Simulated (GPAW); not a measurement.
## SrLiAlO3: second-harmonic generation and kin

Aim: the second-order susceptibility of SrLiAlO3, which has no centre of inversion.

Method: DFT, RPBE, plane-wave PAW (GPAW data sets), scalar-relativistic, independent-particle second-harmonic generation, in GPAW 26.7.0.

Report form: the programs' logs are mostly left out.

## 1. Starting point

The structure is monoclinic, space group Cm (No. 8). Conventional cell: a = 5.222 Å, b = 5.243 Å, c = 5.203 Å, α = 90.00°, β = 111.65°, γ = 90.00°. Nearest to Sr lie 10 O at 2.60 to 3.14 Å and 2 Li at 2.86 to 2.93 Å and 4 Al at 3.07 to 3.14 Å. Al has 5 O at 1.80 to 1.89 Å nearest. Nearest to O lie 2 Al at 1.88 to 1.89 Å and 2 Li at 1.94 to 2.10 Å and 3 Sr at 2.71 to 3.14 Å. Nearest to O lie 1 Al at 1.80 Å and 1 Li at 1.92 Å and 4 Sr at 2.60 to 2.63 Å. Li has 5 O at 1.92 to 2.10 Å nearest. Farther neighbours and most contacts between anions are not listed.

## 2. Ground state

The self-consistent density comes first; it also tells whether there is a gap, which decides the occupations and the need for a Drude term.

This step: DFT, RPBE, plane-wave PAW (GPAW data sets), scalar-relativistic, ground state (GPAW 26.7.0).

The input, gs.py:

```python
from ase import Atoms
from ase.dft.bandgap import bandgap
from gpaw import GPAW, PW, FermiDirac

atoms = Atoms(['Sr', 'Al', 'O', 'O', 'O', 'Li'],
              cell=[[2.610772795600, -2.621418079000, 0.000000000000],
                    [2.610772795600, 2.621418079000, 0.000000000000],
                    [-1.919005163300, 0.000000000000, 4.835659245800]],
              scaled_positions=[[0.916969000000, 0.916969000000, 0.081173000000],
                                [0.553169000000, 0.553169000000, 0.428171000000],
                                [0.083134000000, 0.595539000000, 0.506464000000],
                                [0.405444000000, 0.405444000000, 0.057169000000],
                                [0.595539000000, 0.083134000000, 0.506464000000],
                                [0.179080000000, 0.179080000000, 0.670557000000]],
              pbc=[True, True, True])
atoms.calc = GPAW(mode=PW(400), xc='RPBE', kpts={'size': (6, 6, 5), 'gamma': True},
                  occupations=FermiDirac(0.05), maxiter=150, txt='gs.txt')
print('energy (eV)', atoms.get_potential_energy())
print('Fermi level (eV)', atoms.calc.get_fermi_level())
print('valence electrons', atoms.calc.get_number_of_electrons())
print('gap (eV)', bandgap(atoms.calc, output=None)[0])
print('direct gap (eV)', bandgap(atoms.calc, direct=True, output=None)[0])
atoms.calc.write('gs.gpw')
```

Run with:

```
OMP_NUM_THREADS=1 python gs.py
```

Run time: 20 s. Hardware: 1 thread of Intel Xeon 6975P-C (Granite Rapids), shared host; peak memory 0.18 GiB.

Read-outs, printed or worked out from the files:

```
energy                 : -30.74 eV
Fermi energy           : 7.499 eV
gap on the k-mesh      : 3.010 eV
direct gap on the mesh : 4.064 eV
electrons              : 32
```

There is a gap, 3.01 eV on this mesh (points off the mesh can give less).

## 3. Momentum matrix elements

First the matrix elements, on the mesh without point-group folding.

This step: DFT, RPBE, plane-wave PAW (GPAW data sets), scalar-relativistic, bands at fixed density, momentum matrix elements (GPAW 26.7.0).

The input, nlo.py:

```python
from ase.dft.bandgap import bandgap
from gpaw import GPAW, FermiDirac
from gpaw.nlopt.matrixel import make_nlodata

calc = GPAW('gs.gpw').fixed_density(kpts={'size': (6, 6, 6), 'gamma': False}, nbands=44, convergence={'bands': 38},
                                    occupations=FermiDirac(0.001), symmetry={'point_group': False, 'time_reversal': True}, txt='nlo.txt')
print('gap (eV)', bandgap(calc, output=None)[0])
print('direct gap (eV)', bandgap(calc, direct=True, output=None)[0])
print('top band over the Fermi level (eV)', min(calc.get_eigenvalues(kpt=k)[37] for k in range(len(calc.get_ibz_k_points()))) - calc.get_fermi_level())
calc.write('nlo.gpw', mode='all')
make_nlodata('nlo.gpw', ni=4, nf=38).write('mml.npz')
```

Run with:

```
OMP_NUM_THREADS=1 python nlo.py
```

Wall time 82 s (1 thread); peak memory 0.31 GiB.

Read-outs, printed or worked out from the files:

| Property | Result |
| --- | --- |
| direct gap on the mesh | 4.330 eV |

## 4. Second-harmonic generation

χ(2) couples two photons to one and vanishes in a crystal with a centre of inversion.

This step: DFT, RPBE, plane-wave PAW (GPAW data sets), scalar-relativistic, independent-particle second-harmonic generation (GPAW 26.7.0).

The input, shg.py:

```python
import numpy as np
from gpaw.mpi import world
from gpaw.nlopt.basic import NLOData
from gpaw.nlopt.shg import get_shg

nlodata = NLOData.load('mml.npz', comm=world)
w = np.linspace(0.05, 6, 121)
for pol in ['xxx', 'xxz', 'xyy', 'xzz']:
    x = get_shg(nlodata, freqs=w, eta=0.1, pol=pol, eshift=0.5, gauge='lg', out_name=f'shg_{pol}.npy')
    np.savetxt(f'shg_{pol}.txt', np.c_[w, x[1].real * 1e12, x[1].imag * 1e12], fmt='%.5g', header='eV, Re and Im chi(2) in pm/V')
```

Run with:

```
OMP_NUM_THREADS=1 python shg.py
```

The job ended after 56 s (1 thread; peak memory 0.1 GiB).

Read-outs, printed or worked out from the files:

* largest chi(2) component at low energy: 1.237 pm/V
* largest chi(2) at a resonance: 55.65 pm/V

Sum at mesh points, not converged in k. Table of |χ(2)(−2ω;ω,ω)| by pump photon energy:

```tsv
pump photon energy (eV)	xxx (pm/V)	xxz (pm/V)	xyy (pm/V)	xzz (pm/V)
0.5	1.25	1.24	0.290	0.207
1.0	1.43	1.26	0.399	0.187
1.5	1.88	1.29	0.681	0.127
2.0	3.13	1.40	1.60	0.147
2.5	6.94	5.48	6.36	1.60
3.0	13.8	13.6	9.94	9.53
3.5	10.6	23.2	13.0	8.62
4.0	11.9	30.4	12.0	9.21
4.5	5.66	51.3	10.9	6.94
5.0	13.5	41.7	4.61	5.90
5.5	8.51	28.6	5.32	11.9
6.0	14.7	3.24	6.95	15.5
```

## 5. Scissors in SHG of 1.5 eV

The gap is opened by hand; the transitions move up and the static response falls.

The input, shg.py:

```python
import numpy as np
from gpaw.mpi import world
from gpaw.nlopt.basic import NLOData
from gpaw.nlopt.shg import get_shg

nlodata = NLOData.load('mml.npz', comm=world)
w = np.linspace(0.05, 6, 121)
for pol in ['xxx', 'xxz']:
    x = get_shg(nlodata, freqs=w, eta=0.05, pol=pol, eshift=1.5, gauge='lg', out_name=f'shg_{pol}.npy')
    np.savetxt(f'shg_{pol}.txt', np.c_[w, x[1].real * 1e12, x[1].imag * 1e12], fmt='%.5g', header='eV, Re and Im chi(2) in pm/V')
```

Run with:

```
OMP_NUM_THREADS=1 python shg.py
```

Wall time 32 s (1 thread); peak memory 0.1 GiB.

Numbers from this step:

| Item | Value |
| --- | --- |
| largest chi(2) component at low energy | 1.029 pm/V |
| largest chi(2) at a resonance | 54.88 pm/V |

Sum at mesh points, not converged in k. |χ(2)(−2ω;ω,ω)| against pump photon energy:

```tsv
pump photon energy (eV)	xxx (pm/V)	xxz (pm/V)
0.2	0.862	1.03
0.4	0.874	1.03
0.6	0.896	1.04
0.8	0.928	1.05
1.0	0.972	1.06
1.2	1.03	1.07
1.4	1.11	1.08
1.6	1.21	1.09
1.8	1.36	1.11
2.0	1.55	1.13
2.2	1.84	1.15
2.4	2.30	1.19
2.6	3.14	1.35
2.8	5.28	2.37
3.0	5.99	8.45
3.2	8.30	5.23
3.4	14.1	13.7
3.6	9.94	15.0
3.8	11.8	20.6
4.0	10.0	24.8
4.2	17.9	11.2
4.4	17.5	24.6
4.6	18.0	36.1
4.8	8.86	39.6
5.0	6.53	44.9
5.2	14.8	48.7
5.4	13.7	37.2
5.6	10.7	28.2
5.8	7.29	22.4
6.0	7.08	25.6
```

The low-energy χ(2) xxz goes from 1.24 to 1.03 pm/V, at about the same cost with the bands' step included (this step alone took 32 s, against 56 s).

## 6. Summary of results

| Property | Result |
| --- | --- |
| largest chi(2) component at low energy (second-harmonic generation, xxz, scissors 0.5 eV) | 1.24 pm/V |
| largest chi(2) component at low energy (scissors in SHG of 1.5 eV, xxz) | 1.03 pm/V |

**Reading.** χ(2) at low energy, read on the largest component that both runs hold, moves in “scissors in SHG of 1.5 eV” (-17 %). The largest component at low energy is 1.24 pm/V with a scissors shift of 0.5 eV; the highest resonance of the components run reaches 56 pm/V on the program's fine grid, a height that hangs on mesh and broadening. Heights and fine structure depend on the k-mesh and the broadening typed. These are independent-particle sums without local fields or excitons; the scissors shift is typed, and χ(2) falls as the gap grows. Second-order sums converge slowly in k, and this mesh is coarse, so single components can be off by a large factor. Besides steps told in other documents, this task had 1 run with a known fault of program or setting; those not told in a step above aren't shown.

[Machine, clock and banner lines and Python warnings are left out of the logs.]

[Logs are printed without paths, hosts, clocks, repeated set-up lines and the standing remarks that a program may print on its own settings, such as how far it seeks lower states.]

[Hosts, paths, dates, database ids (printed as entryN), source tags and the programs' standing remarks are cut or masked in the printed files.]
